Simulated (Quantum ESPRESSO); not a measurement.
# Bands by layer and vacuum level of bilayer T-PtS2, part 3 of 8

Aim: the bands that angle-resolved photoemission would see on bilayer T-PtS2, and the vacuum level. Spin–orbit coupling is left out of the bands unless a step names it.

Quantum ESPRESSO 7.5; DFT, PBE, plane waves, ultrasoft GBRV pseudopotentials, scalar-relativistic.

So far, gap on the k-mesh (eV): step 2 (the crystal that the slab is cut from: self-consistent run) 0.837.

### Step 4. Projected DOS and spectra

projwfc.x splits the states by atom and shell, which the spectra need, since each shell has its own cross section.

The input, projwfc.in:

```
&projwfc
  prefix = 'pes'
  outdir = './tmp'
  filpdos = 'pes'
  ngauss = 0
  degauss = 0.00735
  DeltaE = 0.05
  Emin = -18.81
  Emax = 23.19
/
```

Run with:

```console
$ OMP_NUM_THREADS=1 mpirun -n 8 projwfc.x -nk 8 -in projwfc.in > projwfc.out
```

The program printed:

```text
[banner, memory and clock lines left out]
Program PROJWFC v.7.5 starts

          URL

     ./tmp/pes.save/

     IMPORTANT: XC functional enforced from input :
     Exchange-correlation= PBE
                           (   1   4   3   4   0   0   0)
     Any further DFT definition will be discarded
     Please, verify this is what you really want

     G-vector sticks info

     negative rho (up, down):  1.673E-01 0.000E+00

     Gaussian broadening (read from input): ngauss,degauss=   0    0.007350

     Calling projwave ....

  Problem Sizes
  natomwfc =           20
  nbnd     =           26
  nkstot   =          131
  npwx     =         1602
  nkb      =           54

     Atomic states used for projection
     (read from pseudopotential files):

     state #   1: atom   1 (Pt ), wfc  1 (l=1 m= 1)
     state #   2: atom   1 (Pt ), wfc  1 (l=1 m= 2)
     state #   3: atom   1 (Pt ), wfc  1 (l=1 m= 3)
     state #   4: atom   1 (Pt ), wfc  2 (l=2 m= 1)
     state #   5: atom   1 (Pt ), wfc  2 (l=2 m= 2)
     state #   6: atom   1 (Pt ), wfc  2 (l=2 m= 3)
     state #   7: atom   1 (Pt ), wfc  2 (l=2 m= 4)
     state #   8: atom   1 (Pt ), wfc  2 (l=2 m= 5)
     state #   9: atom   1 (Pt ), wfc  3 (l=0 m= 1)
     state #  10: atom   1 (Pt ), wfc  4 (l=1 m= 1)
     state #  11: atom   1 (Pt ), wfc  4 (l=1 m= 2)
     state #  12: atom   1 (Pt ), wfc  4 (l=1 m= 3)
     state #  13: atom   2 (S  ), wfc  1 (l=0 m= 1)
     state #  14: atom   2 (S  ), wfc  2 (l=1 m= 1)
     state #  15: atom   2 (S  ), wfc  2 (l=1 m= 2)
     state #  16: atom   2 (S  ), wfc  2 (l=1 m= 3)
     state #  17: atom   3 (S  ), wfc  1 (l=0 m= 1)
     state #  18: atom   3 (S  ), wfc  2 (l=1 m= 1)
     state #  19: atom   3 (S  ), wfc  2 (l=1 m= 2)
     state #  20: atom   3 (S  ), wfc  2 (l=1 m= 3)

 k =   0.0000000000  0.0000000000  0.0000000000
==== e(   1) =   -43.12640 eV ====
     psi = 0.494*[#   2]+0.494*[#   3]+0.004*[#  11]+0.004*[#  12]
    |psi|^2 = 1.000
==== e(   2) =   -43.12640 eV ====
     psi = 0.494*[#   2]+0.494*[#   3]+0.004*[#  11]+0.004*[#  12]
    |psi|^2 = 1.000
==== e(   3) =   -42.95225 eV ====
     psi = 0.997*[#   1]+0.001*[#  13]+0.001*[#  17]
    |psi|^2 = 1.000
==== e(   4) =    -4.82941 eV ====
     psi = 0.383*[#   9]+0.289*[#  13]+0.289*[#  17]+0.013*[#   4]+0.012*[#  14]
          +0.012*[#  18]
    |psi|^2 = 0.998
==== e(   5) =    -1.56964 eV ====
     psi = 0.388*[#  13]+0.388*[#  17]+0.218*[#  10]+0.003*[#   1]
    |psi|^2 = 0.998
==== e(   6) =     3.70079 eV ====
     psi = 0.266*[#   7]+0.266*[#   8]+0.077*[#  15]+0.077*[#  16]+0.077*[#  19]
          +0.077*[#  20]+0.075*[#   5]+0.075*[#   6]
    |psi|^2 = 0.993
==== e(   7) =     3.70079 eV ====
     psi = 0.266*[#   7]+0.266*[#   8]+0.077*[#  15]+0.077*[#  16]+0.077*[#  19]
          +0.077*[#  20]+0.075*[#   5]+0.075*[#   6]
    |psi|^2 = 0.993
==== e(   8) =     3.83552 eV ====
     psi = 0.389*[#   4]+0.274*[#  14]+0.274*[#  18]+0.030*[#  13]+0.030*[#  17]

    |psi|^2 = 0.997
==== e(   9) =     6.76243 eV ====
     psi = 0.378*[#   5]+0.378*[#   6]+0.117*[#   7]+0.117*[#   8]
    |psi|^2 = 0.990
==== e(  10) =     6.76243 eV ====
     psi = 0.378*[#   5]+0.378*[#   6]+0.117*[#   7]+0.117*[#   8]
    |psi|^2 = 0.990
==== e(  11) =     8.95921 eV ====
     psi = 0.567*[#   4]+0.167*[#  14]+0.167*[#  18]+0.050*[#   9]+0.018*[#  13]
          +0.018*[#  17]
    |psi|^2 = 0.988
==== e(  12) =     9.60297 eV ====
     psi = 0.234*[#  15]+0.234*[#  16]+0.234*[#  19]+0.234*[#  20]+0.027*[#  11]
          +0.027*[#  12]
    |psi|^2 = 0.993
==== e(  13) =     9.60297 eV ====
     psi = 0.234*[#  15]+0.234*[#  16]+0.234*[#  19]+0.234*[#  20]+0.027*[#  11]
          +0.027*[#  12]
    |psi|^2 = 0.993
==== e(  14) =    10.62528 eV ====
     psi = 0.466*[#  14]+0.466*[#  18]+0.044*[#  10]+0.004*[#  13]+0.004*[#  17]

    |psi|^2 = 0.984
==== e(  15) =    13.20567 eV ====
     psi = 0.170*[#  15]+0.170*[#  16]+0.170*[#  19]+0.170*[#  20]+0.109*[#   7]
          +0.109*[#   8]+0.039*[#   5]+0.039*[#   6]
    |psi|^2 = 0.977
==== e(  16) =    13.20567 eV ====
     psi = 0.170*[#  15]+0.170*[#  16]+0.170*[#  19]+0.170*[#  20]+0.109*[#   7]
          +0.109*[#   8]+0.039*[#   5]+0.039*[#   6]
    |psi|^2 = 0.977
[...]
psi = 0.591*[#  10]+0.086*[#  13]+0.086*[#  17]+0.033*[#  14]+0.033*[#  18]

[...]
psi = 0.545*[#   9]+0.153*[#  13]+0.153*[#  17]+0.042*[#  14]+0.042*[#  18]
          +0.013*[#   4]
[...]
psi = 0.371*[#  11]+0.371*[#  12]+0.011*[#  15]+0.011*[#  16]+0.011*[#  19]
          +0.011*[#  20]+0.004*[#   2]+0.004*[#   3]
[...]
psi = 0.371*[#  11]+0.371*[#  12]+0.011*[#  15]+0.011*[#  16]+0.011*[#  19]
          +0.011*[#  20]+0.004*[#   2]+0.004*[#   3]
[...]
psi = 0.014*[#   4]+0.003*[#   9]+0.002*[#  13]+0.002*[#  14]+0.002*[#  17]
          +0.002*[#  18]
[...]
psi = 0.003*[#   7]+0.003*[#   8]
[...]
psi = 0.003*[#   7]+0.003*[#   8]
[...]
psi = 0.022*[#  11]+0.022*[#  12]+0.002*[#  15]+0.002*[#  16]+0.002*[#  19]
          +0.002*[#  20]
[...]
+0.002*[#  20]
[...]
+0.002*[#  16]+0.002*[#  19]+0.002*[#  20]
[...]
k =   0.0000000000  0.0000000000  0.0878979122
[...]
psi = 0.494*[#   2]+0.494*[#   3]+0.004*[#  11]+0.004*[#  12]
[...]
psi = 0.494*[#   2]+0.494*[#   3]+0.004*[#  11]+0.004*[#  12]
[...]
psi = 0.997*[#   1]+0.001*[#  13]+0.001*[#  17]
[...]
+0.014*[#   4]+0.013*[#  10]
[...]
+0.001*[#  14]+0.001*[#  18]
[...]
+0.077*[#  20]+0.075*[#   5]+0.075*[#   6]
[...]
+0.077*[#  20]+0.075*[#   5]+0.075*[#   6]
[...]
+0.006*[#  10]
[...]
psi = 0.377*[#   5]+0.377*[#   6]+0.117*[#   7]+0.117*[#   8]
[...]
psi = 0.377*[#   5]+0.377*[#   6]+0.117*[#   7]+0.117*[#   8]
[...]
+0.016*[#  17]+0.013*[#  10]
[...]
+0.026*[#  12]
[...]
+0.026*[#  12]
[...]
+0.021*[#  17]+0.010*[#   9]
[...]
+0.108*[#   8]+0.039*[#   5]+0.039*[#   6]
[...]
+0.108*[#   8]+0.039*[#   5]+0.039*[#   6]
[...]
+0.038*[#  18]
[...]
+0.048*[#  18]+0.016*[#   4]
[...]
+0.005*[#  20]+0.004*[#   5]+0.004*[#   6]+0.004*[#  10]
[...]
psi = 0.007*[#  10]+0.002*[#   7]+0.002*[#   8]
[...]
k =   0.0000000000  0.0962250449  0.2636937366
[...]
+0.028*[#  11]+0.028*[#  12]+0.017*[#   4]+0.011*[#  10]
[...]
+0.002*[#  15]+0.002*[#  16]+0.002*[#  19]+0.002*[#  20]
[...]
+0.001*[#  13]+0.001*[#  17]+0.001*[#  14]+0.001*[#  18]
[...]
k =   0.0000000000  0.0962250449 -0.3515916488
[...]
psi = 0.495*[#   2]+0.495*[#   3]+0.003*[#  11]+0.003*[#  12]
[...]
psi = 0.494*[#   2]+0.494*[#   3]+0.004*[#  11]+0.004*[#  12]
[...]
psi = 0.996*[#   1]+0.002*[#  10]
[...]
+0.002*[#  18]+0.002*[#  13]+0.002*[#  17]+0.001*[#   9]
[...]
+0.003*[#  19]+0.003*[#  20]+0.002*[#   2]+0.002*[#   3]
[...]
k =   0.0000000000  0.1924500897  0.0000000000
[...]
psi = 0.496*[#   2]+0.496*[#   3]+0.001*[#   9]
[...]
psi = 0.996*[#   1]+0.001*[#  13]+0.001*[#  17]
[...]
+0.009*[#   6]+0.004*[#  11]+0.004*[#  12]+0.001*[#  10]
[...]
psi = 0.004*[#   7]+0.004*[#   8]+0.001*[#  11]+0.001*[#  12]
[...]
k =   0.0000000000  0.1924500897  0.0878979122
[...]
psi = 0.496*[#   2]+0.496*[#   3]+0.001*[#   9]
[...]
psi = 0.996*[#   1]+0.001*[#  13]+0.001*[#  17]
[...]
+0.019*[#  20]+0.011*[#   5]+0.011*[#   6]+0.002*[#  10]
[...]
+0.007*[#   6]+0.003*[#  11]+0.003*[#  12]+0.003*[#  10]
[...]
psi = 0.010*[#  11]+0.010*[#  12]+0.004*[#   7]+0.004*[#   8]
[...]
+0.002*[#   7]+0.002*[#   8]+0.001*[#   5]+0.001*[#   6]
[...]
+0.002*[#  11]+0.002*[#  12]+0.001*[#  13]+0.001*[#  17]
[...]
k =   0.0000000000  0.1924500897  0.1757958244
[...]
psi = 0.496*[#   2]+0.496*[#   3]+0.001*[#   9]
[...]
psi = 0.996*[#   1]+0.001*[#  13]+0.001*[#  17]
[...]
+0.006*[#   5]+0.006*[#   6]+0.002*[#  11]+0.002*[#  12]
[...]
k =   0.0000000000  0.1924500897  0.2636937366
[...]
psi = 0.496*[#   2]+0.496*[#   3]
[...]
psi = 0.996*[#   1]
[...]
psi = 0.009*[#  11]+0.009*[#  12]+0.003*[#   7]+0.003*[#   8]
[...]
k =   0.0000000000  0.1924500897 -0.3515916488
[...]
psi = 0.496*[#   2]+0.496*[#   3]
[...]
psi = 0.996*[#   1]
[...]
k =   0.0000000000  0.2886751346  0.0000000000
[...]
psi = 0.496*[#   2]+0.496*[#   3]+0.001*[#  14]+0.001*[#  18]
[...]
psi = 0.994*[#   1]
[...]
psi = 0.004*[#   9]+0.003*[#   7]+0.003*[#   8]
[...]
psi = 0.007*[#   9]+0.001*[#  14]+0.001*[#  18]
[...]
k =   0.0000000000  0.2886751346  0.0878979122
[...]
psi = 0.496*[#   2]+0.496*[#   3]+0.001*[#  14]+0.001*[#  18]
[...]
psi = 0.994*[#   1]
[...]
k =   0.0000000000  0.2886751346  0.1757958244
[...]
psi = 0.496*[#   2]+0.496*[#   3]+0.002*[#  14]+0.002*[#  18]
[...]
psi = 0.995*[#   1]
[...]
|psi|^2
[... cut ...]
  20) =    19.69615 eV ====
[...]
+0.019*[#  14]+0.019*[#  18]+0.001*[#   5]+0.001*[#   6]
[...]
k =  -0.0833333333  0.4330127018 -0.2636937366
[...]
+0.004*[#  20]+0.002*[#   2]+0.002*[#   3]
[...]
+0.039*[#   5]+0.039*[#   6]+0.033*[#   7]+0.033*[#   8]
[...]
+0.006*[#  11]+0.006*[#  12]+0.001*[#   1]
[...]
+0.018*[#  14]+0.018*[#  18]+0.007*[#   7]+0.007*[#   8]
[...]
+0.002*[#   5]+0.002*[#   6]+0.001*[#  14]+0.001*[#  18]
[...]
+0.019*[#  18]+0.003*[#   9]+0.002*[#   5]+0.002*[#   6]
[...]
+0.001*[#  15]+0.001*[#  16]+0.001*[#  19]+0.001*[#  20]
[...]
k =  -0.0833333333  0.5292377467 -0.0878979122
[...]
+0.001*[#  17]+0.001*[#  11]+0.001*[#  12]
[...]
+0.002*[#  16]+0.002*[#  19]+0.002*[#  20]
[...]
+0.002*[#   2]+0.002*[#   3]+0.001*[#   1]
[...]
+0.009*[#   5]+0.009*[#   6]+0.005*[#  13]+0.005*[#  17]
[...]
+0.011*[#   4]
[...]
+0.003*[#  12]
[...]
+0.001*[#   6]
[...]
+0.002*[#   8]
[...]
+0.001*[#   3]
[...]
+0.002*[#   5]+0.002*[#   6]+0.002*[#  13]+0.002*[#  17]
[...]
+0.003*[#  13]+0.003*[#  17]
[...]
+0.008*[#  14]+0.008*[#  18]+0.002*[#   1]
[...]
+0.002*[#  17]+0.002*[#  18]
[...]
+0.001*[#  14]+0.001*[#  18]
[...]
k =  -0.0833333333  0.5292377467 -0.1757958244
[...]
+0.001*[#  17]
[...]
+0.002*[#  16]+0.002*[#  19]+0.002*[#  20]
[...]
+0.002*[#  10]
[...]
psi = 0.349*[#  13]+0.349*[#  17]+0.052*[#   7]+0.052*[#   8]+0.050*[#   9]
[...]
+0.002*[#   4]
    |psi|^2 = 0.999
==== e(   5) =    -2.52396 eV ====
     psi = 0.324*[#  13]+0.324*[#  17]+0.142*[#  11]+0.142*[#  12]+0.018*[#  10]
[...]
+0.001*[#  19]+0.001*[#  20]
    |psi|^2 = 0.999
==== e(   6) =     3.23583 eV ====
     psi = 0.128*[#   9]+0.116*[#  15]+0.116*[#  16]+0.116*[#  19]+0.116*[#  20]
[...]
+0.002*[#  12]+0.002*[#  10]
    |psi|^2 = 0.992
==== e(   7) =     4.47677 eV ====
     psi = 0.264*[#   5]+0.264*[#   6]+0.082*[#  15]+0.082*[#  16]+0.082*[#  19]
[...]
+0.003*[#  14]+0.003*[#  18]+0.002*[#  10]
    |psi|^2 = 0.994
==== e(   8) =     5.66646 eV ====
     psi = 0.237*[#   4]+0.110*[#   7]+0.110*[#   8]+0.101*[#  14]+0.101*[#  18]
[...]
+0.032*[#  10]+0.015*[#  13]+0.015*[#  17]+0.008*[#  11]+0.008*[#  12]
          +0.003*[#   5]+0.003*[#   6]
    |psi|^2 = 0.993
==== e(   9) =     5.75868 eV ====
     psi = 0.109*[#   7]+0.109*[#   8]+0.109*[#  14]+0.109*[#  18]+0.086*[#  15]
          +0.086*[#  16]+0.086*[#  19]+0.086*[#  20]+0.060*[#   9]+0.060*[#  10]
          +0.027*[#  13]+0.027*[#  17]+0.014*[#  11]+0.014*[#  12]+0.002*[#   4]
          +0.002*[#   5]+0.002*[#   6]+0.001*[#   2]+0.001*[#   3]+0.001*[#   1]

    |psi|^2 = 0.991
==== e(  10) =     6.82961 eV ====
     psi = 0.129*[#  15]+0.129*[#  16]+0.129*[#  19]+0.129*[#  20]+0.079*[#   5]
          +0.079*[#   6]+0.053*[#   7]+0.053*[#   8]+0.040*[#  11]+0.040*[#  12]
          +0.024*[#   4]+0.022*[#  13]+0.022*[#  17]+0.020*[#  14]+0.020*[#  18]
          +0.011*[#  10]+0.011*[#   9]
    |psi|^2 = 0.993
==== e(  11) =     7.45887 eV ====
     psi = 0.596*[#   4]+0.139*[#   7]+0.139*[#   8]+0.018*[#   9]+0.013*[#  14]
          +0.013*[#  18]+0.011*[#  15]+0.011*[#  16]+0.011*[#  19]+0.011*[#  20]
          +0.010*[#   5]+0.010*[#   6]+0.004*[#  10]+0.003*[#  13]+0.003*[#  17]
          +0.002*[#  11]+0.002*[#  12]
    |psi|^2 = 0.995
==== e(  12) =     7.55143 eV ====
     psi
```

The job ended after 2.1 s (8 MPI ranks of Arm Neoverse N1, shared host).

Numbers from this step:

```yaml
zero_of_energy: valence-band maximum
gap_from_the_dos_mesh: 0.811 eV
share_of_occupied_states_in_no_projected_shell: 0.0059 of the occupied states in the window
```

Maxima picked by a test of local sharpness, so broad peaks and shoulders can be missing; peaks within 0.45 eV of a curve's cut are left out. Valence peaks, by row:

| photon energy (eV) | binding energy (eV) | height (% of the maximum within 13 eV) | main shell | its share (%) |
| --- | --- | --- | --- | --- |
| 21.2 | 6.556 | 90.93 | Pt 5d | 75.31 |
| 21.2 | 4.556 | 100 | Pt 5d | 79.21 |
| 21.2 | 3.256 | 92.34 | Pt 5d | 86.45 |
| 21.2 | 1.506 | 61.1 | S 3p | 50.04 |
| 40.8 | 13.26 | 24.78 | Pt 5d | 65.13 |
| 40.8 | 6.556 | 86.64 | Pt 5d | 96.88 |
| 40.8 | 4.556 | 100 | Pt 5d | 97.08 |
| 40.8 | 3.256 | 99.49 | Pt 5d | 98.35 |
| 40.8 | 2.106 | 43.6 | Pt 5d | 93.68 |
| 1254 | 13.26 | 62.14 | S 3s | 74.61 |
| 1254 | 6.556 | 86.26 | Pt 5d | 89.02 |
| 1254 | 4.556 | 100 | Pt 5d | 88.81 |
| 1254 | 3.256 | 95.97 | Pt 5d | 93.27 |
| 1254 | 2.056 | 47.31 | Pt 5d | 78.8 |
| 1254 | 1.556 | 46.68 | Pt 5d | 73.42 |
| 1487 | 13.26 | 59.49 | S 3s | 72.98 |
| 1487 | 6.556 | 86.06 | Pt 5d | 90.91 |
| 1487 | 4.556 | 100 | Pt 5d | 90.49 |
| 1487 | 3.256 | 96.73 | Pt 5d | 94.29 |
| 1487 | 2.056 | 46.31 | Pt 5d | 82.02 |
| 1487 | 1.556 | 45.09 | Pt 5d | 77.45 |
| 5950 | 13.26 | 59.31 | S 3s | 69.88 |
| 5950 | 6.556 | 85.22 | Pt 5d | 95.7 |
| 5950 | 4.556 | 100 | Pt 5d | 94.32 |
| 5950 | 3.256 | 99.19 | Pt 5d | 95.85 |
| 5950 | 2.106 | 43.53 | Pt 5d | 91.16 |

The spectra weight each projected shell by its atomic cross section (Dirac–Hartree–Slater) and angular factor, for unpolarised light with the analyser at 90° from the beam. Broadening, on top of any smearing of the DOS itself: a Gaussian of 0.45 eV and a Lorentzian of 0.1 eV plus 0 times the binding energy (full widths). Curves are cut 10 eV under the photon energy, above any shell that the free atom's threshold puts out of reach, or at the lower edge of the window: 11.2 eV at 21.2 eV, 17.3 eV at 40.8 eV, 17.3 eV at 1253.6 eV, 17.3 eV at 1486.7 eV and 17.3 eV at 5950 eV. Dipole terms alone, which is rough above 3 keV; no background, satellites or final-state effects.

Share of each shell in the spectrum's area (%), by photon energy:

| shell | 21.2 eV | 40.8 eV | 1253.6 eV | 1486.7 eV | 5950 eV |
| --- | --- | --- | --- | --- | --- |
| Pt 5d | 69.8 | 93.3 | 74.3 | 76.8 | 81.3 |
| Pt 6s | 0.1 | 0.0 | 0.8 | 0.8 | 2.1 |
| S 3s | 0.0 | 3.0 | 14.6 | 13.9 | 13.5 |
| S 3p | 29.7 | 3.4 | 9.9 | 8.0 | 2.0 |

(Part 3 of 8 ends here.)

[Logs are printed without paths, hosts, clocks, repeated set-up lines and the standing remarks that a program may print on its own settings, such as how far it seeks lower states.]

[Hosts, paths, dates, database ids (printed as entryN), source tags and the programs' standing remarks are cut or masked in the printed files.]

[Maps of the electrostatic potential energy from the unnamed code leave out the sawtooth potential of an applied field or a dipole correction, so their vacuum need not be flat; work functions include it.]
